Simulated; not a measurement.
## Quasiparticle gap of Ge3N4 (Fd-3m)

Wanted: the gap of Ge3N4 (Fd-3m) with a many-body correction, and the time that it takes.

Main program and level: unnamed code; PBE, then G0W0 on it, plane waves, PAW.

## (1) Set-up

It takes space group Fd-3m (No. 227, cubic). The conventional cell has a = 8.309 Å, b = 8.309 Å, c = 8.309 Å, α = 90.00°, β = 90.00°, γ = 90.00°. Nearest to Ge lie 6 N at 2.01 Å. Nearest to Ge lie 4 N at 1.92 Å. N has 4 Ge at 1.92 to 2.01 Å nearest. Farther neighbours and most contacts between anions are not listed.

Coordinates:

```
Ge N
1.0
     0.00000    4.15455    4.15455
     4.15455    0.00000    4.15455
     4.15455    4.15455    0.00000
Ge N
6 8
Direct
  0.62500 0.62500 0.62500
  0.12500 0.62500 0.62500
  0.62500 0.62500 0.12500
  0.62500 0.12500 0.62500
  0.00000 0.00000 0.00000
  0.25000 0.25000 0.25000
  0.38320 0.38320 0.38320
  0.39960 0.86680 0.86680
  0.38320 0.38320 0.85040
  0.86680 0.39960 0.86680
  0.85040 0.38320 0.38320
  0.86680 0.86680 0.86680
  0.38320 0.85040 0.38320
  0.86680 0.86680 0.39960
```

The cell and positions come from the Crystallography Open Database and are kept as given unless a step says otherwise. This is not the form that Ge3N4 usually takes at ambient conditions.

## (2) Bands along the symmetry lines

Levels along a band path and on the mesh show where this functional puts the band edges.

This step: DFT, PBE, plane waves, PAW; PAW set soft_1.

input.yaml reads:

```yaml
crystal:
  lattice:
    - [0.0, 4.15455, 4.15455]
    - [4.15455, 0.0, 4.15455]
    - [4.15455, 4.15455, 0.0]
  atoms:
    - { symbol: Ge, position: [0.625, 0.625, 0.625] }
    - { symbol: Ge, position: [0.125, 0.625, 0.625] }
    - { symbol: Ge, position: [0.625, 0.625, 0.125] }
    - { symbol: Ge, position: [0.625, 0.125, 0.625] }
    - { symbol: Ge, position: [0.0, 0.0, 0.0] }
    - { symbol: Ge, position: [0.25, 0.25, 0.25] }
    - { symbol: "N", position: [0.3832, 0.3832, 0.3832] }
    - { symbol: "N", position: [0.3996, 0.8668, 0.8668] }
    - { symbol: "N", position: [0.3832, 0.3832, 0.8504] }
    - { symbol: "N", position: [0.8668, 0.3996, 0.8668] }
    - { symbol: "N", position: [0.8504, 0.3832, 0.3832] }
    - { symbol: "N", position: [0.8668, 0.8668, 0.8668] }
    - { symbol: "N", position: [0.3832, 0.8504, 0.3832] }
    - { symbol: "N", position: [0.8668, 0.8668, 0.3996] }
kpoints:
  mp_grid: { grid: [6, 6, 6] }
  band_path:
    path:
      - [[0.0, 0.0, 0.0], [0.5, 0.0, 0.5], [0.625, 0.25, 0.625]]
      - [[0.375, 0.375, 0.75], [0.0, 0.0, 0.0], [0.5, 0.5, 0.5], [0.5, 0.25, 0.75], [0.5, 0.0, 0.5]]
    npoints: 10
hamiltonian:
  xc: pbe
  pseudopotentials: { kind: paw, paw: { folder: soft_1 } }
scf:
  occupations: { method: fermi_dirac, width: 0.02 }
  n_extra_bands: 8
output:
  eigenvalues: true
  write_density: true
  write_potential: true
  elf: true
  volumetric_format: npy
```

Started as:

```
> dft run input.yaml --threads 2 --pin off --max-ram 73728MiB --backend cuda --events-out ev --progress --plain --runs-dir out --devices 1 --max-vram 13GiB
```

Numbers of over 12 decimals in the logs are rounded to 6 here.

The log of the run:

```text
scf.n_extra_bands = 8 over 62 filled bands (N_el = 124.0): the run solves 70 bands
GPUs: using 1 of 1 available (devices: 1).
Engine: dft, x86_64-unknown-linux-gnu
Pseudopotentials: kind: paw
Pseudopotential: Ge, paw, valence charge 14, recommended cutoff 420 eV (normal), soft_1/Ge.paw
Pseudopotential: N, paw, valence charge 5, recommended cutoff 420 eV (normal), soft_1/N.paw
Functional definition: PBE
  parameter kappa = 0.804
  parameter beta = 0.066725
  exchange = pbe_x(kappa = kappa, mu = beta*pi^2/3)
  correlation = pbe_c(beta = beta)
device memory: the entry about to start is reckoned to put 3.3 GiB on a device that reports 78.5 GiB free (of which the cap on the GPU budget leaves the run 13.0 GiB)
GPU FFT provider: cuFFT
GPU libraries: cuBLAS 13.8.2, cuFFT 12.4.0, cuSOLVER 12.3.4
Crystal: 14 atoms, lattice volume = 143.417 Å³
Basis set: ecut = 420 eV, 2741 PW (Γ)
Bands: 70, of which v1, the nominal top of the filled ones, is band 62 counted from 1 (61 counted from 0)
Symmetry: 48 space group operations
Space group: Fd-3m (ITA 227), of the structure as read, at distance tolerance 5.2e-5 Å
k-points: 16 of 216
Non-local potential: Ge, projectors of the file, l = 0: 2, l = 1: 2, l = 2: 3, l = 3: 1
Non-local potential: N, projectors of the file, l = 0: 2, l = 1: 2, l = 2: 1
PAW form: soft (Blöchl's): semilocal exchange-correlation on the pseudo side does not see the compensation charge
PAW one-centre angular grid: Ge, 590 points (default); XC on 64 Gauss nodes
PAW one-centre angular grid: N, 110 points (default); XC on 64 Gauss nodes
Initial density: superposition of atomic densities (chi_scale 0.1, normalization cell, long waves kept (reshape's long-wave potential 0.00 eV rms))
Initial wavefunctions: pseudopotential atomic-orbital guess
GPU buffer pool allocated for 64000 grid points (all kernels)
GPU transforms: local potential and band sums: pruned to the plane-wave sphere, on 40×40×40
Functional: x = pbe(κ = 0.804, μ = 0.219515), c = pbe(β = 0.066725)
SCF iter   1: F=—  HF=-28845.719384 eV  |F-HF|=—  |Δ(HF+E_count)|=         —  Δρ=1.20e-1  dr2=1.86e1  ethr=3.10e-3  ⟨swp⟩=6.7  Hψ=4229  notcnv=0
preconditioner: auto → Resta (q_TF=auto, 2.663 Å⁻¹)  ε∞=4.0  [insulator: Δε(μ)=2.794 eV  Ē_g=20.099 eV  σ=0.020 eV  W_gap=1.00  n_scr=58 (ndim 8)  ℏωp=34.5 eV  f_vac=0.000  D(μ)=0.00/eV (n_scr^D=0)  ε∞_Penn≈4.0]
SCF iter   2: F=—  HF=-28840.798153 eV  |F-HF|=—  |Δ(HF+E_count)|=    4.92e0  Δρ=4.60e-2  dr2=1.61e0  ethr=3.10e-3  ⟨swp⟩=3.3  Hψ=2017  notcnv=0  defer=41
SCF iter   3: F=—  HF=-28840.614691 eV  |F-HF|=—  |Δ(HF+E_count)|=   1.83e-1  Δρ=2.01e-2  dr2=3.25e-1  ethr=1.30e-3  ⟨swp⟩=2.6  Hψ=1787  notcnv=0  defer=43
SCF iter   4: F=—  HF=-28840.610500 eV  |F-HF|=—  |Δ(HF+E_count)|=   4.19e-3  Δρ=2.95e-3  dr2=1.35e-2  ethr=2.62e-4  ⟨swp⟩=3.2  Hψ=2160  notcnv=0  defer=43
SCF iter   5: F=—  HF=-28840.602684 eV  |F-HF|=—  |Δ(HF+E_count)|=   7.82e-3  Δρ=1.66e-3  dr2=3.19e-3  ethr=1.09e-5  ⟨swp⟩=2.0  Hψ=2154  notcnv=0  defer=43
SCF iter   6: F=—  HF=-28840.605397 eV  |F-HF|=—  |Δ(HF+E_count)|=   2.71e-3  Δρ=2.51e-4  dr2=8.06e-5  ethr=2.57e-6  ⟨swp⟩=2.0  Hψ=1674  notcnv=0  defer=43
SCF iter   7: F=—  HF=-28840.605560 eV  |F-HF|=—  |Δ(HF+E_count)|=   1.63e-4  Δρ=5.15e-5  dr2=2.98e-6  ethr=6.50e-8  ⟨swp⟩=2.0  Hψ=2094  notcnv=0  defer=43
SCF iter   8: F=—  HF=-28840.605565 eV  |F-HF|=—  |Δ(HF+E_count)|=   5.54e-6  Δρ=1.27e-5  dr2=2.04e-7  ethr=2.40e-9  ⟨swp⟩=2.0  Hψ=2069  notcnv=0  defer=43
SCF iter   9: F=-28840.605565 eV  HF=-28840.605565 eV  |F-HF|=4.26e-8  |Δ(HF+E_count)|=   3.25e-7  Δρ=6.39e-6  dr2=3.88e-8  ethr=8.06e-11  ⟨swp⟩=10.6  Hψ=4236  notcnv=0
SCF 1 converged in 9 iterations: F = -28840.605565 eV  dr2 = 3.88e-8
  greatest PAW one-centre occupation: 0.999 electrons in one spin orbital (limit 2), on the Ge atom at site 0 (counted from 0), in its partial waves of l = 2
device memory: the entry about to start is reckoned to put 2.6 GiB on a device that reports 70.6 GiB free (of which the cap on the GPU budget leaves the run 13.0 GiB)
NSCF: frozen V_eff on 62 k-points
SCF converged after 9 iterations
Free energy (F): -28840.605565 eV
Harris-Foulkes:  -28840.605565 eV  (|F-HF|=4.26e-8)
Internal energy: -28840.605565 eV  (E = F + TS)
E sigma→0 (E₀):  -28840.605565 eV
Fermi energy:    12.507031 eV
--- Per-component energies (eV) ---
  E_band       = -425.937477
  E_kinetic    = 1593.234060
  E_local      = -12630.797516  (includes V_loc(G=0)·N_el)
  E_nonlocal   = 1625.016419
  E_hartree    = 5980.307448
  E_xc         = -899.717417
  E_vxc        = -988.586580  (∫ρ·V_xc dr)
  E_paw        = -13147.949350  (= ΣΔE_a)
  E_vpaw       = -1985.423740  (= ΣTr[D̂ρ^β])
  E_aug_tail   = 0.007222  (compensation charges beyond the density's cutoff)
  E_ewald      = -11360.706431
  E_smearing   = -0.000000  (= −TS)
  E_closure    = -0.000000  (closes the sum)
  Σ components = -28840.605565   (vs F -28840.605565, Δ=0.00e0)
--- Band table (eV; the first three rows and the last of 16) ---
  k-point 0: bands = [... 58 lower, 11.2263, 11.5258, 11.5258, 11.5258, 13.4212, 13.6667, 13.6667, 13.6667, ... 4 higher]
  k-point 1: bands = [... 58 lower, 11.0891, 11.4014, 11.4316, 11.4316, 13.8832, 14.1366, 14.1366, 14.2705, ... 4 higher]
  k-point 2: bands = [... 58 lower, 10.8928, 11.1318, 11.4384, 11.4384, 14.5109, 15.2111, 15.2111, 15.2512, ... 4 higher]
  k-point 15: bands = [... 58 lower, 10.2374, 10.2374, 11.2096, 11.2096, 16.4826, 16.4826, 17.0365, 17.0365, ... 4 higher]
```

The job ended after 10 s (1 × NVIDIA H100 80GB HBM3 (shared by 6 runs) with 2 threads of AMD EPYC 7R13 (Zen 3), shared host; peak memory 0.94 GiB; 4.2 s of CPU time).

Numbers from this step:

- filled bands: 62
- gap: 1.886 eV
- valence top at: k = (0.300, 0.300, 0.600)
- conduction bottom at: Γ
- least direct gap: 1.895 eV

Over mesh and path the gap is 1.886 eV, from k = (0.300, 0.300, 0.600) to k = Γ. The least direct gap found is 1.895 eV, at k = Γ. On the 6×6×6 mesh alone the same run gives 1.895 eV, so that mesh misses an edge of PBE: 1.895 − 1.886 = +0.009 eV.

Electronic bands along the path, in eV, zero at the top of the highest nominally filled band:

```csv
point,band 59,band 60,band 61,band 62,band 63,band 64,band 65,band 66
Γ,-0.31,-0.01,-0.01,-0.01,1.89,2.13,2.13,2.13
halfway,-0.72,-0.72,-0.23,-0.07,3.00,3.59,3.63,3.63
X,-0.95,-0.95,-0.16,-0.16,4.71,4.71,5.47,5.47
halfway,-1.17,-1.02,-0.30,-0.12,4.75,4.80,5.43,5.51
U,-1.44,-1.12,-0.58,-0.05,4.73,4.79,5.47,5.55
jump to K,-1.44,-1.12,-0.58,-0.05,4.73,4.79,5.47,5.55
halfway,-0.64,-0.62,-0.37,-0.04,3.15,3.37,3.56,3.88
Γ,-0.31,-0.01,-0.01,-0.01,1.89,2.13,2.13,2.13
halfway,-0.58,-0.26,-0.10,-0.10,2.65,3.10,3.10,3.39
L,-0.68,-0.56,-0.10,-0.10,3.53,3.63,4.71,4.71
halfway,-1.15,-0.81,-0.40,-0.13,4.29,4.30,4.99,5.21
W,-1.16,-1.16,-0.41,-0.41,5.05,5.05,5.60,5.60
halfway,-1.23,-1.23,-0.26,-0.26,4.86,4.86,5.48,5.48
X,-0.95,-0.95,-0.16,-0.16,4.71,4.71,5.47,5.47
```

Electrostatic potential energy in the ac plane at fractional y = 0.383, with atoms of N within 0.2 Å of it. With pseudopotentials it is smooth inside the atoms' cores, unlike the true potential.

Ten even steps from '_' (-40 eV) to '@' (15 eV), each cell a mean:
```
@@@@@@@@**--++%%@@@@@@@@++::==%%
@@@@@@@@++____==@@@@@@@@++____==
%%@@@@@@##::__..##@@@@@@%%--__::
%%@@@@@@@@##----##@@@@@@@@%%++++
@@@@@@%%@@@@%%##%%@@@@%%@@@@@@@@
@@@@@@@@@@@@@@@@@@@@@@@@@@@@@@@@
@@@@@@@@@@@@@@@@%%@@@@@@@@@@@@@@
@@@@@@@@%%**%%@@@@%%@@%%####@@@@
@@@@@@@@++..::**@@@@@@##--..==%%
@@%%%%%%**..__::%%@@@@%%--____++
%%##**####==....**@@@@@@##::__--
%%##++++**##**++%%@@@@@@@@##++**
@@##++++++##%%@@@@@@@@%%@@@@@@@@
@@%%##++++**%%@@@@@@@@@@@@@@@@@@
@@@@%%######%%@@@@@@@@@@@@@@@@@@
@@@@@@@@%%%%@@@@@@@@@@@@%%%%@@@@
```
Columns run along a (5.9 Å; values clipped at the 3rd and 97th percentile), rows up along c (5.9 Å). Atoms in or near the plane, at fractional coordinates: N at (0.38, 0.38), N at (0.38, 0.85), N at (0.87, 0.87), N at (0.85, 0.38).

ELF in the ac plane at fractional y = 0.383, with atoms of N within 0.2 Å of it. It is the smooth field of the valence electrons, not physical close to the nuclei.

Values, 16 rows by 16 columns, each cell a mean:
```
0.33 0.08 0.24 0.63 0.78 0.74 0.76 0.68 0.31 0.08 0.26 0.67 0.77 0.68 0.73 0.71
0.66 0.23 0.19 0.58 0.77 0.47 0.35 0.73 0.65 0.23 0.19 0.59 0.75 0.39 0.29 0.73
0.80 0.46 0.19 0.41 0.75 0.63 0.24 0.58 0.80 0.47 0.19 0.40 0.74 0.67 0.39 0.68
0.80 0.55 0.24 0.23 0.51 0.73 0.66 0.68 0.79 0.56 0.24 0.23 0.50 0.74 0.75 0.77
0.63 0.41 0.22 0.18 0.23 0.41 0.60 0.68 0.65 0.43 0.22 0.18 0.23 0.40 0.59 0.67
0.26 0.17 0.16 0.22 0.24 0.19 0.22 0.33 0.33 0.22 0.16 0.22 0.24 0.19 0.19 0.26
0.05 0.06 0.17 0.42 0.56 0.47 0.27 0.15 0.14 0.13 0.22 0.43 0.56 0.47 0.23 0.08
0.07 0.06 0.24 0.61 0.80 0.79 0.67 0.40 0.16 0.14 0.33 0.65 0.79 0.80 0.65 0.31
0.32 0.13 0.27 0.63 0.77 0.62 0.60 0.70 0.40 0.15 0.33 0.68 0.68 0.58 0.73 0.68
0.61 0.30 0.28 0.55 0.76 0.47 0.17 0.60 0.67 0.27 0.22 0.60 0.66 0.24 0.35 0.76
0.74 0.43 0.31 0.41 0.67 0.73 0.47 0.62 0.79 0.47 0.19 0.41 0.73 0.63 0.47 0.74
0.73 0.46 0.31 0.31 0.44 0.67 0.76 0.77 0.80 0.56 0.24 0.23 0.51 0.75 0.77 0.78
0.57 0.40 0.31 0.28 0.31 0.41 0.55 0.63 0.61 0.42 0.22 0.18 0.23 0.41 0.58 0.63
0.25 0.25 0.29 0.31 0.31 0.31 0.28 0.27 0.24 0.17 0.16 0.22 0.24 0.19 0.19 0.24
0.05 0.10 0.25 0.40 0.46 0.43 0.30 0.13 0.06 0.06 0.17 0.41 0.55 0.46 0.23 0.08
0.07 0.05 0.25 0.57 0.73 0.74 0.61 0.32 0.07 0.05 0.26 0.63 0.80 0.80 0.66 0.33
```
Columns run along a (5.9 Å), rows up along c (5.9 Å). Atoms in or near the plane, at fractional coordinates: N at (0.38, 0.38), N at (0.38, 0.85), N at (0.87, 0.87), N at (0.85, 0.38).

(Part 1 of 2 ends here.)

[Paths, hosts, dates, memory and timing lines, banners, echoed tables and standing remarks are left out of the program output.]

[Logs are printed without paths, hosts, clocks, repeated set-up lines and the standing remarks that a program may print on its own settings, such as how far it seeks lower states.]

[Runs of the session that timed out or met a known fault of the program may be left out.]

[Cells called generated may have been cut or substituted from an entry of the Crystallography Open Database or the Materials Project.]

[Hosts, paths, dates, database ids (printed as entryN), source tags and the programs' standing remarks are cut or masked in the printed files.]

[Where an RPA ε∞ is given, it is that of the G0W0 mesh and is not shown converged in it. Names of k-points follow the symmetry that the program found, which can be lower than the space group named. Band edges on a path are those of the sampled points; other points can move an edge, and change direct to indirect where valleys lie close.]

[Hybrid gaps are those of their k-mesh and are not shown converged in it.]
